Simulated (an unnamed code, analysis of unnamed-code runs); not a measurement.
# A defect in a sheet: V_Cl (site 1) in monolayer YCl3, part 2 of 3

We look for the structure, spin, formation energy and gap states of neutral V_Cl (site 1) in monolayer YCl3. Model: a cell of 32 host atoms with 1 Cl taken out.

unnamed code; plane-wave PAW DFT, PBE; supercells relaxed in a periodic cell with vacuum, the primitive cell and the final single points with the Coulomb interaction cut along the normal.

So far. Step 4 (Band edges against the vacuum level): The band edges were searched for over the zone, on the density of this mesh. The valence top lies 8.39 eV and the conduction bottom 3.27 eV below the vacuum level: a gap of 5.12 eV.

## (5) Relaxing the neutral defect

Level of this step: plane-wave PAW DFT, PBE, fully periodic cell with vacuum; relaxation of a defect in a monolayer at fixed charge, a uniform background where charged (unnamed code).

Atoms start from random displacements, so no symmetry is imposed. The relaxation runs in a plain periodic cell, 17 Å high against 33 Å with the cut-off, with 14 Å between the perfect sheet and its image; that is cheaper, but a defect with a dipole feels the field of its images there. The electron count is odd, and the moment is held at 1 μB.

Contents of q0_M1.relax/input.yaml:

```yaml
crystal:
  lattice:
    - [13.95851183, -0.01678431, 0.0]
    - [-6.95366942, 12.10317379, 0.0]
    - [0.0, 0.0, 17.0]
  atoms:
    - { symbol: "Y", position: [0.35231612, 0.01906088, 0.5] }
    - { symbol: "Y", position: [0.01906088, 0.35231612, 0.5] }
    - { symbol: Cl, position: [-0.0020283, -0.0020283, 0.58817051] }
    - { symbol: Cl, position: [0.18576722, 0.37329842, 0.58812621] }
    - { symbol: Cl, position: [0.37329842, 0.18576722, 0.58812621] }
    - { symbol: Cl, position: [0.3734053, 0.3734053, 0.41182949] }
    - { symbol: Cl, position: [-0.00192142, 0.18560978, 0.41187379] }
    - { symbol: Cl, position: [0.18560978, -0.00192142, 0.41187379] }
    - { symbol: "Y", position: [0.35231612, 0.51906088, 0.5] }
    - { symbol: "Y", position: [0.01906088, 0.85231612, 0.5] }
    - { symbol: Cl, position: [-0.0020283, 0.4979717, 0.58817051] }
    - { symbol: Cl, position: [0.18576722, 0.87329842, 0.58812621] }
    - { symbol: Cl, position: [0.37329842, 0.68576722, 0.58812621] }
    - { symbol: Cl, position: [0.3734053, 0.8734053, 0.41182949] }
    - { symbol: Cl, position: [-0.00192142, 0.68560978, 0.41187379] }
    - { symbol: Cl, position: [0.18560978, 0.49807858, 0.41187379] }
    - { symbol: "Y", position: [0.85231612, 0.01906088, 0.5] }
    - { symbol: "Y", position: [0.51906088, 0.35231612, 0.5] }
    - { symbol: Cl, position: [0.4979717, -0.0020283, 0.58817051] }
    - { symbol: Cl, position: [0.68576722, 0.37329842, 0.58812621] }
    - { symbol: Cl, position: [0.87329842, 0.18576722, 0.58812621] }
    - { symbol: Cl, position: [0.8734053, 0.3734053, 0.41182949] }
    - { symbol: Cl, position: [0.49807858, 0.18560978, 0.41187379] }
    - { symbol: Cl, position: [0.68560978, -0.00192142, 0.41187379] }
    - { symbol: "Y", position: [0.85231612, 0.51906088, 0.5] }
    - { symbol: "Y", position: [0.51906088, 0.85231612, 0.5] }
    - { symbol: Cl, position: [0.68576722, 0.87329842, 0.58812621] }
    - { symbol: Cl, position: [0.87329842, 0.68576722, 0.58812621] }
    - { symbol: Cl, position: [0.8734053, 0.8734053, 0.41182949] }
    - { symbol: Cl, position: [0.49807858, 0.68560978, 0.41187379] }
    - { symbol: Cl, position: [0.68560978, 0.49807858, 0.41187379] }
basis:
  ecutwfc: 420
  xc_grid: 2
hamiltonian:
  xc: pbe
kpoints:
  mp_grid: { grid: [1, 1, 1] }
magnetization:
  spin_polarized: true
  initial_magnetization: 1
  spin_locking: { lock_magnetization: hard }
scf:
  occupations: { method: fixed }
  max_iter: 80
output:
  forces: true
relax:
  f_tol: 0.02
  max_steps: 80
  random_displacement: { amplitude: 0.03, seed: 6162 }
```

Command:

```console
> dft run input.yaml --threads 4 --pin off --max-ram 15073MiB --backend cpu --events-out ev --progress --plain --runs-dir out
```

Numbers of over 12 decimals in the logs are rounded to 6 here.

What it wrote:

```text
[...]
Crystal: 31 atoms, lattice volume = 2870.035 Å³
Basis set: ecut = 420 eV, 56199 PW (Γ), exchange–correlation on 192×192×240 points (8 copies of the dense FFT grid, shifted against one another)
Bands: 156, of which v1, the nominal top of the filled ones, is band 125 counted from 1 (124 counted from 0)
Symmetry: 1 space group operations
k-points: 1
[...]
Starting moments: Σ|m| = 1 μB on 31 of 31 sites
[...]
SCF iter   1: F=—  HF=-55691.813750 eV  |F-HF|=—  |Δ(HF+E_count)|=         —  Δρ=9.37e-3 (↑8.74e-3 ↓9.37e-3)  dr2=1.64e1  dr2_m=5.04e-2  M=1.000 μB ∫|m|=1.021 μB  β_m=0.30  ethr=3.10e-3  ⟨swp⟩=5.0  Hψ=918  notcnv=0  defer=50
[...]
spin=Collinear: Resta preconditioning applied to the charge; magnetization (m = ρ↑ − ρ↓) channel mixes plain (no charge-response kernel on spin).
SCF iter   2: F=—  HF=-55688.176559 eV  |F-HF|=—  |Δ(HF+E_count)|=    3.64e0  Δρ=5.42e-3 (↑5.14e-3 ↓5.42e-3)  dr2=4.75e0  dr2_m=3.46e-2  M=1.000 μB ∫|m|=1.025 μB  β_m=0.47  ethr=3.10e-3  ⟨swp⟩=2.0  Hψ=486  notcnv=0  defer=50
[...]
SCF iter   9: F=-55687.541869 eV  HF=-55687.541869 eV  |F-HF|=8.39e-8  |Δ(HF+E_count)|=   8.32e-7  Δρ=1.16e-6 (↑1.16e-6 ↓8.78e-7)  dr2=2.54e-7  dr2_m=3.05e-9  M=1.000 μB ∫|m|=1.036 μB  ethr=5.03e-10  ⟨swp⟩=3.5  Hψ=706  notcnv=0
SCF 1 converged in 9 iterations: F = -55687.541869 eV  dr2 = 2.54e-7
[...]
relax step   1: F+E_penalty+E_count = -55687.54186927 eV  Δ(F+E_penalty+E_count) = +0.000e0 eV  max|allowed force component| = 4.188e-1 eV/Å  Δτ_max = 0.0000 Å  (9 SCF iters, dr2 threshold 1.00e-5 eV, accepted)
[...]
relax step   2: F+E_penalty+E_count = -55687.64105058 eV  Δ(F+E_penalty+E_count) = -9.918e-2 eV  max|allowed force component| = 3.071e-1 eV/Å  Δτ_max = 0.1940 Å  (7 SCF iters, dr2 threshold 1.10e-5 eV, accepted)
relax step   3: F+E_penalty+E_count = -55687.69794337 eV  Δ(F+E_penalty+E_count) = -5.689e-2 eV  max|allowed force component| = 6.468e-2 eV/Å  Δτ_max = 0.2000 Å  (7 SCF iters, dr2 threshold 5.89e-6 eV, accepted)
relax step   4: F+E_penalty+E_count = -55687.70157602 eV  Δ(F+E_penalty+E_count) = -3.633e-3 eV  max|allowed force component| = 2.146e-2 eV/Å  Δτ_max = 0.0384 Å  (7 SCF iters, accepted)
[...]
relax step   5: F+E_penalty+E_count = -55687.70183148 eV  Δ(F+E_penalty+E_count) = -2.555e-4 eV  max|allowed force component| = 4.569e-3 eV/Å  Δτ_max = 0.0091 Å  (6 SCF iters, accepted)
SCF converged after 6 iterations
Stability checked in part: among states of this total moment the steps that led to this state did not find it unstable. No probe was made; neither looks for a lower state of another moment (fixed_total_moment; see scf.lower_state_search)
Magnetization: 1.0000 μB (125.0000 up, 124.0000 down)
Absolute magnetization: 1.0396 μB (∫|ρ↑−ρ↓|, with the PAW one-centre terms)
[...]
Per-site moments (μB) at R_I (Å): [(0.00451173, 1.094141), (0.00452625, 1.094239), (7.764833870587493e-6, 1.096204), [... 28 left out ...]
Free energy (F): -55687.701831 eV
[...]
Internal energy: -55687.701831 eV  (E = F + TS)
E sigma→0 (E₀):  -55687.701831 eV
Fermi energy:    -1.416297 (↑ -1.416297, ↓ -5.233038) eV
[...]
--- Forces (eV/Å), atoms counted from 1 ---
  atom   1  Y     -0.00196248     0.00178782     0.00154736
  atom   2  Y      0.00415010     0.00065054     0.00162702
  atom   3  Cl    -0.00050093     0.00021835    -0.00044904
  atom   4  Cl    -0.00393520    -0.00025233    -0.00046815
  atom   5  Cl     0.00002749    -0.00203986    -0.00058844
  atom   6  Cl    -0.00195895     0.00116050    -0.00287279
  atom   7  Cl    -0.00029729     0.00100049    -0.00056270
  atom   8  Cl     0.00074156     0.00065124    -0.00099190
  atom   9  Y     -0.00004492     0.00118942     0.00457039
  atom  10  Y     -0.00232371    -0.00008451     0.00215067
  atom  11  Cl     0.00089444    -0.00052574    -0.00047312
  atom  12  Cl     0.00021959     0.00030276    -0.00047539
  atom  13  Cl     0.00138135    -0.00089904    -0.00047289
  atom  14  Cl     0.00052592    -0.00022918    -0.00083415
  atom  15  Cl     0.00115490    -0.00105674    -0.00109902
  atom  16  Cl    -0.00205753    -0.00193657     0.00065831
  atom  17  Y      0.00167461    -0.00230842     0.00137996
  atom  18  Y      0.00048403     0.00095781     0.00380535
  atom  19  Cl     0.00044270     0.00047510    -0.00090987
  atom  20  Cl    -0.00000270     0.00052004    -0.00057163
  atom  21  Cl    -0.00004902     0.00084656     0.00008274
  atom  22  Cl    -0.00091650    -0.00078796    -0.00115007
  atom  23  Cl     0.00182782    -0.00177207     0.00077243
  atom  24  Cl    -0.00135251     0.00057578    -0.00092616
  atom  25  Y     -0.00270738     0.00099082     0.00082071
  atom  26  Y      0.00092536    -0.00230700     0.00042263
  atom  27  Cl     0.00104877     0.00086302    -0.00074608
  atom  28  Cl     0.00011544    -0.00010848    -0.00057966
  atom  29  Cl    -0.00036506    -0.00002273    -0.00061268
  atom  30  Cl     0.00072813     0.00186217    -0.00162698
  atom  31  Cl     0.00213837     0.00028464    -0.00139860
  max |Σ_I F_I| component: 2.82e-5 eV/Å
--- Relaxed structure (5 steps of the walk, 5 accepted, 0 SCFs on fresh bases) ---
  F+E_penalty+E_count = -55687.70183148 eV   max|allowed force component| = 4.569e-3 eV/Å
  atoms:
    - { symbol: Y, position: [0.354350, 0.019477, 0.500994] }
    - { symbol: Y, position: [0.019490, 0.354316, 0.500903] }
    - { symbol: Cl, position: [0.002281, 0.002348, 0.588714] }
    - { symbol: Cl, position: [0.190498, 0.371760, 0.583220] }
    - { symbol: Cl, position: [0.372138, 0.190475, 0.583474] }
    - { symbol: Cl, position: [0.374120, 0.373901, 0.394831] }
    - { symbol: Cl, position: [-0.006290, 0.186713, 0.411399] }
    - { symbol: Cl, position: [0.186795, -0.006132, 0.411504] }
    - { symbol: Y, position: [0.353624, 0.512459, 0.490069] }
    - { symbol: Y, position: [0.020884, 0.853945, 0.502131] }
    - { symbol: Cl, position: [-0.004336, 0.497824, 0.590378] }
    - { symbol: Cl, position: [0.187901, 0.877538, 0.591101] }
    - { symbol: Cl, position: [0.388920, 0.672571, 0.591800] }
    - { symbol: Cl, position: [0.370678, 0.865681, 0.418147] }
    - { symbol: Cl, position: [-0.004108, 0.684111, 0.415706] }
    - { symbol: Cl, position: [0.182419, 0.493410, 0.407828] }
    - { symbol: Y, position: [0.853825, 0.020835, 0.502098] }
    - { symbol: Y, position: [0.512642, 0.353590, 0.490228] }
    - { symbol: Cl, position: [0.497735, -0.004560, 0.590442] }
    - { symbol: Cl, position: [0.672823, 0.389007, 0.591911] }
    - { symbol: Cl, position: [0.877442, 0.187906, 0.591001] }
    - { symbol: Cl, position: [0.865804, 0.370873, 0.418090] }
    - { symbol: Cl, position: [0.493310, 0.182368, 0.407861] }
    - { symbol: Cl, position: [0.683964, -0.004219, 0.415673] }
    - { symbol: Y, position: [0.848066, 0.520170, 0.504298] }
    - { symbol: Y, position: [0.520037, 0.847902, 0.504252] }
    - { symbol: Cl, position: [0.689671, 0.875363, 0.592064] }
    - { symbol: Cl, position: [0.875516, 0.689791, 0.592130] }
    - { symbol: Cl, position: [0.874735, 0.874733, 0.414279] }
    - { symbol: Cl, position: [0.505541, 0.686565, 0.411694] }
    - { symbol: Cl, position: [0.686638, 0.505744, 0.411879] }
```

Run time: 87 s. Hardware: 4 threads of Arm Neoverse V1, shared host; peak memory 2.9 GiB.

In the next tables energies count from the displaced start, and moves from the positions in the input.

Step by step:

```csv
step,energy less that of the first step (eV),largest force component (eV/Å)
1,0.0000,0.4188
2,-0.0992,0.3071
3,-0.1561,0.0647
4,-0.1597,0.0215
5,-0.1600,0.0046
```

The atoms that moved most (Å, from the sites as typed, ahead of the random displacement, the mean shift of all atoms taken out):

```csv
atom,dx,dy,dz,length
Cl13,0.309,-0.161,0.058,0.353
Cl20,-0.291,0.189,0.060,0.352
Cl6,0.006,0.005,-0.294,0.294
Y9,0.063,-0.081,-0.173,0.202
Y18,-0.099,0.015,-0.171,0.198
Cl14,0.015,-0.094,0.103,0.140
Cl22,-0.089,-0.031,0.102,0.139
Cl4,0.076,-0.020,-0.088,0.118
```

The relaxed structure:

```xyz
31
Lattice="13.9585 -0.0168 0.0000 -6.9537 12.1032 0.0000 0.0000 0.0000 17.0000" Properties=species:S:1:pos:R:3
Y     4.8108    0.2298    8.5169
Y    -2.1917    4.2880    8.5153
Cl    0.0155    0.0284   10.0081
Cl    0.0740    4.4963    9.9147
Cl    3.8700    2.2991    9.9191
Cl    2.6222    4.5191    6.7121
Cl   -1.3861    2.2599    6.9938
Cl    2.6500   -0.0774    6.9956
Y     1.3726    6.1964    8.3312
Y    -5.6465   10.3351    8.5362
Cl   -3.5222    6.0253   10.0364
Cl   -3.4793   10.6178   10.0487
Cl    0.7519    8.1337   10.0606
Cl   -0.8455   10.4713    7.1085
Cl   -4.8144    8.2800    7.0670
Cl   -0.8847    5.9688    6.9331
Y    11.7732    0.2378    8.5357
Y     4.6970    4.2710    8.3339
Cl    6.9793   -0.0635   10.0375
Cl    6.6866    4.6969   10.0625
Cl   10.9411    2.2595   10.0470
Cl    9.5064    4.4742    7.1075
Cl    5.6178    2.1989    6.9336
Cl    9.5765   -0.0625    7.0664
Y     8.2207    6.2815    8.5731
Y     1.3629   10.2536    8.5723
Cl    3.5398   10.5831   10.0651
Cl    7.4243    8.3340   10.0662
Cl    6.1274   10.5724    7.0427
Cl    2.2824    8.3011    6.9988
Cl    6.0677    6.1096    7.0019
```

The atoms nearest to the centre after the run:

```csv
atom,distance (Å)
Y18,2.700
Y9,2.700
Cl13,3.459
Cl20,3.461
Cl6,3.715
Cl4,3.739
Cl5,3.740
Cl31,3.955
Cl30,3.958
```

With the common shift of the atoms taken out, the largest displacement is 0.35 Å, and the sheet with its defect is 0.36 Å thicker than the perfect one.

(Part 2 of 3 ends here.)

[Logs are printed without paths, hosts, clocks, repeated set-up lines and the standing remarks that a program may print on its own settings, such as how far it seeks lower states.]

[Hosts, paths, dates, database ids (printed as entryN), source tags and the programs' standing remarks are cut or masked in the printed files.]

[Maps of the electrostatic potential energy from the unnamed code leave out the sawtooth potential of an applied field or a dipole correction, so their vacuum need not be flat.]
